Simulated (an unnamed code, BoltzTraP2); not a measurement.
## Band extrema and thermoelectric coefficients of CdF2

Wanted: the gap, valleys, effective masses and constant-relaxation-time transport of CdF2.

Calculated with the unnamed code; DFT LDA, scalar-relativistic, plane waves, PAW.

## Step 1: The structure

Symmetry: Fm-3m, No. 225, cubic system. The conventional cell has a = 5.388 Å, b = 5.388 Å, c = 5.388 Å, α = 90.00°, β = 90.00°, γ = 90.00°. Nearest to Cd lie 8 F at 2.33 Å. Nearest to F lie 4 Cd at 2.33 Å. Farther neighbours and most contacts between anions are not listed.

## Step 2: A first look on a coarse mesh

A cheap first run: it tells metal from semiconductor and sets the mesh and the occupations of what follows.

Input file input.yaml:

```yaml
crystal:
  lattice:
    - [0.0, 2.694, 2.694]
    - [2.694, 0.0, 2.694]
    - [2.694, 2.694, 0.0]
  atoms:
    - { symbol: Cd, position: [0.0, 0.0, 0.0] }
    - { symbol: F, position: [0.25, 0.25, 0.25] }
    - { symbol: F, position: [0.75, 0.75, 0.75] }
kpoints:
  mp_grid: { grid: [6, 6, 6] }
hamiltonian:
  xc: lda
scf:
  occupations: { method: gaussian, width: 0.1 }
output:
  forces: true
  stress: true
  eigenvalues: true
```

Run with:

```
dft run input.yaml --threads 2 --pin off --max-ram 5120MiB --backend cpu --events-out ev --progress --plain --runs-dir out
```

Numbers of over 12 decimals in the logs are rounded to 6 here.

Log:

```text
Engine: dft, aarch64-unknown-linux-gnu
Pseudopotentials: kind: paw
Pseudopotential: Cd, paw, valence charge 20, recommended cutoff 420 eV (normal), Cd.paw
Pseudopotential: F, paw, valence charge 7, recommended cutoff 420 eV (normal), F.paw
Functional definition: SPW92
  exchange = slater_x
  correlation = pw_c
Crystal: 3 atoms, lattice volume = 39.104 Å³
Basis set: ecut = 420 eV, 749 PW (Γ)
Bands: 21, of which v1, the nominal top of the filled ones, is band 17 counted from 1 (16 counted from 0)
Symmetry: 48 space group operations
Space group: Fm-3m (ITA 225), of the structure as read, at distance tolerance 3.4e-5 Å
k-points: 16 of 216
Non-local potential: Cd, projectors of the file, l = 0: 3, l = 1: 2, l = 2: 2, l = 3: 1
Non-local potential: F, projectors of the file, l = 0: 2, l = 1: 2, l = 2: 1
PAW form: soft (Blöchl's): semilocal exchange-correlation on the pseudo side does not see the compensation charge
PAW frozen core: Cd, regenerated for the run's functional, and the local potential with it (the file was generated under x = pbe(κ = 0.804, μ = 0.219515), c = pbe(β = 0.066725))
PAW frozen core: F, regenerated for the run's functional, and the local potential with it (the file was generated under x = pbe(κ = 0.804, μ = 0.219515), c = pbe(β = 0.066725))
PAW one-centre angular grid: Cd, 590 points (default); XC on 64 Gauss nodes
PAW one-centre angular grid: F, 110 points (default); XC on 64 Gauss nodes
Initial density: superposition of atomic densities (neutral atoms: chi_scale 0, normalization atom), corrected by the library's trained network
Initial wavefunctions: pseudopotential atomic-orbital guess
Functional: x = slater, c = lda
SCF iter   1: F=—  HF=-9706.362166 eV  |F-HF|=—  |Δ(HF+E_count)|=         —  Δρ=2.36e-2  dr2=1.56e-1  ethr=1.77e-3  ⟨swp⟩=5.3  Hψ=1324  notcnv=0
preconditioner: auto → none  [insulator: Δε(μ)=2.544 eV  Ē_g=16.023 eV  σ=0.100 eV  W_gap=1.00  n_scr=14 (ndim 8)  ℏωp=30.3 eV  f_vac=0.125  D(μ)=0.00/eV (n_scr^D=0)  ε∞_Penn≈4.6]
SCF iter   2: F=—  HF=-9706.325762 eV  |F-HF|=—  |Δ(HF+E_count)|=   3.64e-2  Δρ=1.28e-2  dr2=3.24e-2  ethr=4.58e-4  ⟨swp⟩=2.0  Hψ=736  notcnv=0
SCF iter   3: F=—  HF=-9706.315740 eV  |F-HF|=—  |Δ(HF+E_count)|=   1.00e-2  Δρ=2.03e-3  dr2=7.79e-4  ethr=9.54e-5  ⟨swp⟩=2.0  Hψ=597  notcnv=0
SCF iter   4: F=—  HF=-9706.315497 eV  |F-HF|=—  |Δ(HF+E_count)|=   2.43e-4  Δρ=8.59e-4  dr2=9.20e-5  ethr=2.29e-6  ⟨swp⟩=1.3  Hψ=394  notcnv=0
SCF iter   5: F=—  HF=-9706.315461 eV  |F-HF|=—  |Δ(HF+E_count)|=   3.56e-5  Δρ=2.80e-5  dr2=1.48e-7  ethr=2.71e-7  ⟨swp⟩=2.0  Hψ=544  notcnv=0
SCF iter   6: F=-9706.315461 eV  HF=-9706.315461 eV  |F-HF|=4.44e-10  |Δ(HF+E_count)|=   6.54e-9  Δρ=4.02e-6  dr2=2.85e-9  ethr=2.94e-10  ⟨swp⟩=4.8  Hψ=1261  notcnv=0
SCF 1 converged in 6 iterations: F = -9706.315461 eV  dr2 = 2.85e-9
  greatest PAW one-centre occupation: 1.000 electrons in one spin orbital (limit 2), on the Cd atom at site 0 (counted from 0), in its partial waves of l = 0
SCF converged after 6 iterations
Free energy (F): -9706.315461 eV
Harris-Foulkes:  -9706.315461 eV  (|F-HF|=4.44e-10)
Internal energy: -9706.315461 eV  (E = F + TS)
E sigma→0 (E₀):  -9706.315461 eV
Fermi energy:    7.399790 eV
--- Per-component energies (eV) ---
  E_band       = -492.583621
  E_kinetic    = 914.310852
  E_local      = -4235.666552  (includes V_loc(G=0)·N_el)
  E_nonlocal   = 195.893384
  E_hartree    = 1867.096780
  E_xc         = -329.682437
  E_vxc        = -420.947264  (∫ρ·V_xc dr)
  E_paw        = -4325.407974  (= ΣΔE_a)
  E_vpaw       = -680.369250  (= ΣTr[D̂ρ^β])
  E_aug_tail   = 0.004046  (compensation charges beyond the density's cutoff)
  E_ewald      = -3793.856633
  E_core_change = 0.993072  (= ΣΔE_core)
  E_smearing   = -0.000000  (= −TS)
  E_closure    = -0.000000  (closes the sum)
  Σ components = -9706.315461   (vs F -9706.315461, Δ=0.00e0)
--- Forces (eV/Å), atoms counted from 1 ---
  atom   1  Cd    -0.00000000     0.00000000     0.00000000
  atom   2  F      0.00000000    -0.00000000     0.00000000
  atom   3  F     -0.00000000     0.00000000     0.00000000
  max |Σ_I F_I| component: 8.10e-18 eV/Å
--- Stress (GPa, compression-positive) ---
       -5.703794       0.000000      -0.000000
       -0.000000      -5.703794      -0.000000
        0.000000      -0.000000      -5.703794
  P = ⅓ Tr σ = -5.7038 GPa (-57.038 kbar)
--- Band table (eV; the first three rows and the last of 16) ---
  k-point 0: bands = [... 13 lower, 4.9861, 5.5244, 5.5244, 5.5244, 8.8109, 18.3132, 18.3132, 18.3132]
  k-point 1: bands = [... 13 lower, 4.8061, 5.2610, 5.5369, 5.5369, 9.8027, 17.1987, 18.7180, 18.7180]
  k-point 2: bands = [... 13 lower, 4.3653, 4.3653, 5.5875, 5.5875, 11.6885, 15.7171, 19.6235, 19.6235]
  k-point 15: bands = [... 13 lower, 3.7447, 5.1423, 5.3924, 5.9800, 13.7955, 16.3736, 17.1542, 18.5078]
```

Elapsed: 0.46 s, on 2 threads of Arm Neoverse V2, shared host; peak memory 0.26 GiB; 0.77 s of CPU time.

This step gave:

```yaml
free_energy: -9706.3155 eV
pressure: -5.704 GPa
energy_per_atom: -3235.4385 eV
volume_per_atom: 13.03 Å³
vbm_k: 0.1667, -0.5, -0.3333
cbm_k: 0, 0, 0
gap_on_the_ground_state_mesh: 2.831 eV
direct_gap_on_the_ground_state_mesh: 3.286 eV
```

The cell starts stretched (-5.7 GPa), and the mesh shows a gap of 2.83 eV.

## Step 3: Relaxation

Gaps and masses hang on the geometry, which is therefore relaxed at this level first.

input.yaml, the sections that differ from step 2:

```yaml
kpoints:
  mp_grid: { grid: [8, 8, 8] }
scf:
  occupations: { method: gaussian, width: 0.02 }
output:
  forces: true
  stress: true
  eigenvalues: true
  write_density: true
  write_potential: true
  elf: true
  volumetric_format: npy
relax:
  adjacent_minimum: "off"
  f_tol: 0.005
  max_steps: 80
  cell: { stress_tol: 0.05 }
# crystal, hamiltonian: as in step 2
```

Log:

```text
[...]
Crystal: 3 atoms, lattice volume = 39.104 Å³
Basis set: ecut = 420 eV, 749 PW (Γ)
Bands: 21, of which v1, the nominal top of the filled ones, is band 17 counted from 1 (16 counted from 0)
Symmetry: 48 space group operations
[...]
k-points: 29 of 512
[...]
SCF iter   1: F=—  HF=-9706.361971 eV  |F-HF|=—  |Δ(HF+E_count)|=         —  Δρ=2.37e-2  dr2=1.56e-1  ethr=1.77e-3  ⟨swp⟩=5.2  Hψ=2540  notcnv=0
[...]
SCF iter   6: F=-9706.315243 eV  HF=-9706.315243 eV  |F-HF|=4.24e-10  |Δ(HF+E_count)|=   6.16e-9  Δρ=4.00e-6  dr2=2.83e-9  ethr=2.94e-10  ⟨swp⟩=7.7  Hψ=3503  notcnv=0
SCF 1 converged in 6 iterations: F = -9706.315243 eV  dr2 = 2.83e-9
[...]
relax step   1: F+E_penalty+E_count = -9706.31524265 eV  Δ(F+E_penalty+E_count) = +0.000e0 eV  max|allowed force component| = 6.168e-18 eV/Å  Δτ_max = 0.0000 Å  P = -5.701 GPa  Ω = 39.104 Å³  (6 SCF iters, dr2 threshold 1.00e-7 eV, accepted)
Crystal: 3 atoms, lattice volume = 37.230 Å³
Basis set: ecut = 420 eV, 725 PW (Γ)
[...]
iter 1 solved again at ethr=5.84e-5 eV; its pass at ethr=3.10e-3 eV (dr2=1.99e-2 eV) is discarded
[...]
SCF iter   6: F=-9706.359724 eV  HF=-9706.359724 eV  |F-HF|=7.11e-10  |Δ(HF+E_count)|=   1.92e-7  Δρ=2.76e-6  dr2=1.13e-9  ethr=8.82e-10  ⟨swp⟩=8.1  Hψ=3785  notcnv=0
SCF 2 converged in 6 iterations: F = -9706.359724 eV  dr2 = 1.13e-9
relax step   2: F+E_penalty+E_count = -9706.35972437 eV  Δ(F+E_penalty+E_count) = -4.448e-2 eV  max|allowed force component| = 2.467e-17 eV/Å  Δτ_max = 0.0000 Å  P = +0.199 GPa  Ω = 37.230 Å³  energy of the carried Pulay correction = +1.083e-2 eV  (6 SCF iters, dr2 threshold 3.00e-7 eV, accepted)
Crystal: 3 atoms, lattice volume = 37.290 Å³
[...]
SCF iter   4: F=-9706.359402 eV  HF=-9706.359402 eV  |F-HF|=3.96e-8  |Δ(HF+E_count)|=   1.93e-7  Δρ=1.62e-5  dr2=5.64e-8  ethr=2.91e-10  ⟨swp⟩=8.7  Hψ=3769  notcnv=0
SCF 3 converged in 4 iterations: F = -9706.359402 eV  dr2 = 5.64e-8
relax step   3: F+E_penalty+E_count = -9706.35940217 eV  Δ(F+E_penalty+E_count) = +3.222e-4 eV  max|allowed force component| = 2.544e-17 eV/Å  Δτ_max = 0.0000 Å  P = -0.015 GPa  Ω = 37.290 Å³  energy of the carried Pulay correction = +1.048e-2 eV  (4 SCF iters, dr2 threshold 9.90e-8 eV, accepted)
[...]
relax step   4: F+E_penalty+E_count = -9706.35128903 eV  Δ(F+E_penalty+E_count) = +8.113e-3 eV  max|allowed force component| = 2.390e-17 eV/Å  Δτ_max = 0.0000 Å  P = -0.425 GPa  Ω = 37.290 Å³  stress off target by 4.25e-1 GPa  SCF on the basis re-selected at this cell (its energy is not comparable with the rows above)  (6 SCF iters)
[...]
relax step   5: F+E_penalty+E_count = -9706.35214994 eV  Δ(F+E_penalty+E_count) = -8.609e-4 eV  max|allowed force component| = 3.624e-17 eV/Å  Δτ_max = 0.0000 Å  P = -0.002 GPa  Ω = 37.170 Å³  energy of the carried Pulay correction = +7.012e-4 eV  (4 SCF iters, dr2 threshold 3.00e-7 eV, accepted)
[...]
SCF iter   5: F=-9706.351530 eV  HF=-9706.351530 eV  |F-HF|=1.09e-11  |Δ(HF+E_count)|=  3.46e-11  Δρ=2.51e-7  dr2=1.12e-11  ethr=1.00e-12  ⟨swp⟩=5.2  Hψ=2515  notcnv=0
SCF 6 converged in 5 iterations: F = -9706.351530 eV  dr2 = 1.12e-11
relax step   6: F+E_penalty+E_count = -9706.35152985 eV  Δ(F+E_penalty+E_count) = +6.201e-4 eV  max|allowed force component| = 2.853e-17 eV/Å  Δτ_max = 0.0000 Å  P = -0.019 GPa  Ω = 37.170 Å³  stress off target by 1.88e-2 GPa  SCF on the basis re-selected at this cell (its energy is not comparable with the rows above)  (5 SCF iters)
[...]
SCF converged after 5 iterations
Free energy (F): -9706.351530 eV
[...]
Internal energy: -9706.351530 eV  (E = F + TS)
E sigma→0 (E₀):  -9706.351530 eV
Fermi energy:    8.303602 eV
[...]
--- Stress (GPa, compression-positive) ---
       -0.018791      -0.000000      -0.000000
       -0.000000      -0.018791      -0.000000
       -0.000000      -0.000000      -0.018791
  P = ⅓ Tr σ = -0.0188 GPa (-0.188 kbar)
--- Band table (eV; the first three rows and the last of 29) ---
  k-point 0: bands = [... 13 lower, 5.6528, 6.4014, 6.4014, 6.4014, 9.7995, 19.3443, 19.3443, 19.3443]
  k-point 1: bands = [... 13 lower, 5.5594, 6.2474, 6.3925, 6.3925, 10.4138, 18.6173, 19.6008, 19.6008]
  k-point 2: bands = [... 13 lower, 5.2677, 5.6388, 6.4064, 6.4064, 11.7805, 17.4400, 20.2690, 20.2690]
  k-point 28: bands = [... 13 lower, 5.1432, 5.1432, 6.0624, 6.8075, 15.0435, 18.0033, 18.5595, 18.5595]
--- Relaxed structure (4 steps of the walk, 4 accepted, 2 SCFs on fresh bases) ---
  F+E_penalty+E_count = -9706.35152985 eV   max|allowed force component| = 2.853e-17 eV/Å   (the final SCF, on the basis selected at the relaxed cell)
  cell:  # Å, volume = 37.1699 Å³
    - [0, 2.648828, 2.648828]
    - [2.648828, 0, 2.648828]
    - [2.648828, 2.648828, 0]
  atoms:
    - { symbol: Cd, position: [0, 0, 0] }
    - { symbol: F, position: [0.25, 0.25, 0.25] }
    - { symbol: F, position: [0.75, 0.75, 0.75] }
```

It took 4 s on 2 threads; peak memory 0.3 GiB.

Step by step:

| step | energy less that of the first step (eV) | largest force component (eV/Å) | pressure (GPa) | volume (Å³) |
| --- | --- | --- | --- | --- |
| 1 | 0.0000 | 0.0000 | -5.70 | 39.10 |
| 2 | -0.0445 | 0.0000 | 0.20 | 37.23 |
| 3 | -0.0442 | 0.0000 | -0.01 | 37.29 |
| 4* | -0.0360 | 0.0000 | -0.43 | 37.29 |
| 5 | -0.0369 | 0.0000 | 0.00 | 37.17 |
| 6* | -0.0363 | 0.0000 | -0.02 | 37.17 |

Relaxation steps marked * repeat the geometry before them on a plane-wave basis chosen anew for their cell, so energy and pressure can jump there.

Forces are held to the 48 operations that the run works with; a distortion that breaks them can't arise in this run.

| conventional cell, symmetrised | before | after | change |
| --- | --- | --- | --- |
| a (Å) | 5.388 | 5.298 | -1.7 % |
| b (Å) | 5.388 | 5.298 | -1.7 % |
| c (Å) | 5.388 | 5.298 | -1.7 % |
| volume (Å³/atom) | 13.03 | 12.39 | -4.9 % |

The relaxed structure:

```xyz
3
Lattice="0.0000 2.6488 2.6488 2.6488 0.0000 2.6488 2.6488 2.6488 0.0000" Properties=species:S:1:pos:R:3 pbc="T T T"
Cd    0.0000    0.0000    0.0000
F     1.3244    1.3244    1.3244
F     3.9732    3.9732    3.9732
```

This step gave:

```
free energy                         : -9706.3515 eV
pressure                            : -0.01879 GPa
energy per atom                     : -3235.4505 eV
volume per atom                     : 12.39 Å³
VBM k                               : 0.25, -0.5, -0.25
gap on the ground-state mesh        : 2.992 eV
direct gap on the ground-state mesh : 3.398 eV
```

Electrostatic potential energy in the ac plane of a cell with a along [110], b along [-110] and c along [001] of the cube at fractional y = 0.000, with atoms of Cd and F within 0.2 Å of it. With pseudopotentials it is smooth inside the atoms' cores, unlike the true potential.

Values in eV, 8 rows by 16 columns, each cell a mean:
```
-18 -10   6  11  10   9  -5 -16 -18 -10   6  11  10   9  -5 -16
  2   8   6 -24 -29  -3  10   4   2   8   6 -24 -29  -3  10   4
 13  14  10 -15 -20   3  14  13  13  14  10 -15 -20   3  14  13
 14  14  14  14  13  14  14  14  14  14  14  14  13  14  14  14
 14  14  14  12  10  14  14  14  14  14  14  12  10  14  14  14
 12  13   8 -24 -29  -2  13  13  12  13   8 -24 -29  -2  13  13
 -4   3   7 -15 -21   2   7  -2  -4   3   7 -15 -21   2   7  -2
-21 -12   5  13  13   9  -7 -18 -21 -12   5  13  13   9  -7 -18
```
Columns run along a (7.5 Å; values clipped at the 3rd and 97th percentile), rows up along c (5.3 Å), edges of the conventional cell, whose origin can differ from the input's. Atoms in or near the plane, at fractional coordinates: Cd at (0.00, 0.00), Cd at (0.50, 0.00), F at (0.25, 0.25), F at (0.75, 0.25), F at (0.25, 0.75), F at (0.75, 0.75).

ELF in the ac plane of a cell with a along [110], b along [-110] and c along [001] of the cube at fractional y = 0.000, with atoms of Cd and F within 0.2 Å of it. It is the smooth field of the valence electrons, not physical close to the nuclei.

Ten even steps from '0' (0.00) to '9' (0.83), each cell a mean:
```
863123213687521221258
541378732455315885235
212798962122149888412
003886883000169779510
003799972000158998510
001356531000024664200
000011000000000110000
000123210000001222000
001588751000037886300
003898983000159889510
113886882011159779511
321599951233237997213
752256412576423663146
974111014798521110258
```
Columns run along a (7.5 Å), rows up along c (5.3 Å), edges of the conventional cell, whose origin can differ from the input's. Atoms in or near the plane, at fractional coordinates: Cd at (0.00, 0.00), Cd at (0.50, 0.00), F at (0.25, 0.25), F at (0.75, 0.25), F at (0.25, 0.75), F at (0.75, 0.75).

Valence density in the ac plane of a cell with a along [110], b along [-110] and c along [001] of the cube at fractional y = 0.000, with atoms of Cd and F within 0.2 Å of it. It is the smooth field of the valence electrons, not physical close to the nuclei.

Values in e/Å³, 8 rows by 16 columns, each cell a mean:
```
12  3  0  0  1  0  1  9 12  3  0  0  1  0  1  9
 1  0  1  6  8  2  0  0  1  0  1  6  8  2  0  0
 0  0  1  4  5  1  0  0  0  0  1  4  5  1  0  0
 0  0  0  0  0  0  0  0  0  0  0  0  0  0  0  0
 0  0  0  0  1  0  0  0  0  0  0  0  1  0  0  0
 0  0  1  6  8  2  0  0  0  0  1  6  8  2  0  0
 1  1  1  4  5  1  0  1  1  1  1  4  5  1  0  1
16  4  0  0  0  0  2 12 16  4  0  0  0  0  2 12
```
Columns run along a (7.5 Å), rows up along c (5.3 Å), edges of the conventional cell, whose origin can differ from the input's. Atoms in or near the plane, at fractional coordinates: Cd at (0.00, 0.00), Cd at (0.50, 0.00), F at (0.25, 0.25), F at (0.75, 0.25), F at (0.25, 0.75), F at (0.75, 0.75).

## Step 4: Tight relaxation

The runs that follow take small differences, which need a base closer to rest than an ordinary relaxation gives.

Input file input.yaml:

```yaml
crystal:
  lattice:
    - [0.0, 2.6488276257, 2.6488276257]
    - [2.6488276257, 0.0, 2.6488276257]
    - [2.6488276257, 2.6488276257, 0.0]
  atoms:
    - { symbol: Cd, position: [0.0, 0.0, 0.0] }
    - { symbol: F, position: [0.25, 0.25, 0.25] }
    - { symbol: F, position: [0.75, 0.75, 0.75] }
kpoints:
  mp_grid: { grid: [8, 8, 8] }
hamiltonian:
  xc: lda
scf:
  occupations: { method: fixed }
output:
  forces: true
  stress: true
  eigenvalues: true
relax:
  adjacent_minimum: "off"
  f_tol: 0.001
  max_steps: 60
  cell: { stress_tol: 0.01 }
```

Log:

```text
[...]
Crystal: 3 atoms, lattice volume = 37.170 Å³
Basis set: ecut = 420 eV, 725 PW (Γ)
Bands: 21, of which v1, the nominal top of the filled ones, is band 17 counted from 1 (16 counted from 0)
Symmetry: 48 space group operations
[...]
k-points: 29 of 512
[...]
k-point 28: bands = [... 13 lower, 5.1451, 5.1451, 6.0643, 6.8097, 15.0468, 18.0058, 18.5627, 18.5627]
--- Relaxed structure (2 steps of the walk, 2 accepted, 1 SCFs on fresh bases) ---
[...]
cell:  # Å, volume = 37.1649 Å³
    - [0, 2.648710, 2.648710]
    - [2.648710, 0, 2.648710]
    - [2.648710, 2.648710, 0]
  atoms:
    - { symbol: Cd, position: [0, 0, 0] }
    - { symbol: F, position: [0.25, 0.25, 0.25] }
    - { symbol: F, position: [0.750000, 0.750000, 0.750000] }
[key lines of the parts left out:]
SCF converged after 4 iterations
Free energy (F): -9706.351559 eV
Fermi energy:    6.809698 eV
P = ⅓ Tr σ = -0.0018 GPa (-0.018 kbar)
```

It took 1.8 s on 2 threads; peak memory 0.29 GiB; 3.3 s of CPU time.

Little changed from the start: no atom moved by 0.005 Å and no cell edge by 0.1 %.

This step gave:

```yaml
free_energy: -9706.3516 eV
pressure: -0.001828 GPa
```

[end of part 1 of 3]

[Launcher and loader lines and one remark on files are left out of these logs.]

[Logs are printed without paths, hosts, clocks, repeated set-up lines and the standing remarks that a program may print on its own settings, such as how far it seeks lower states.]

[Hosts, paths, dates, database ids (printed as entryN), source tags and the programs' standing remarks are cut or masked in the printed files.]
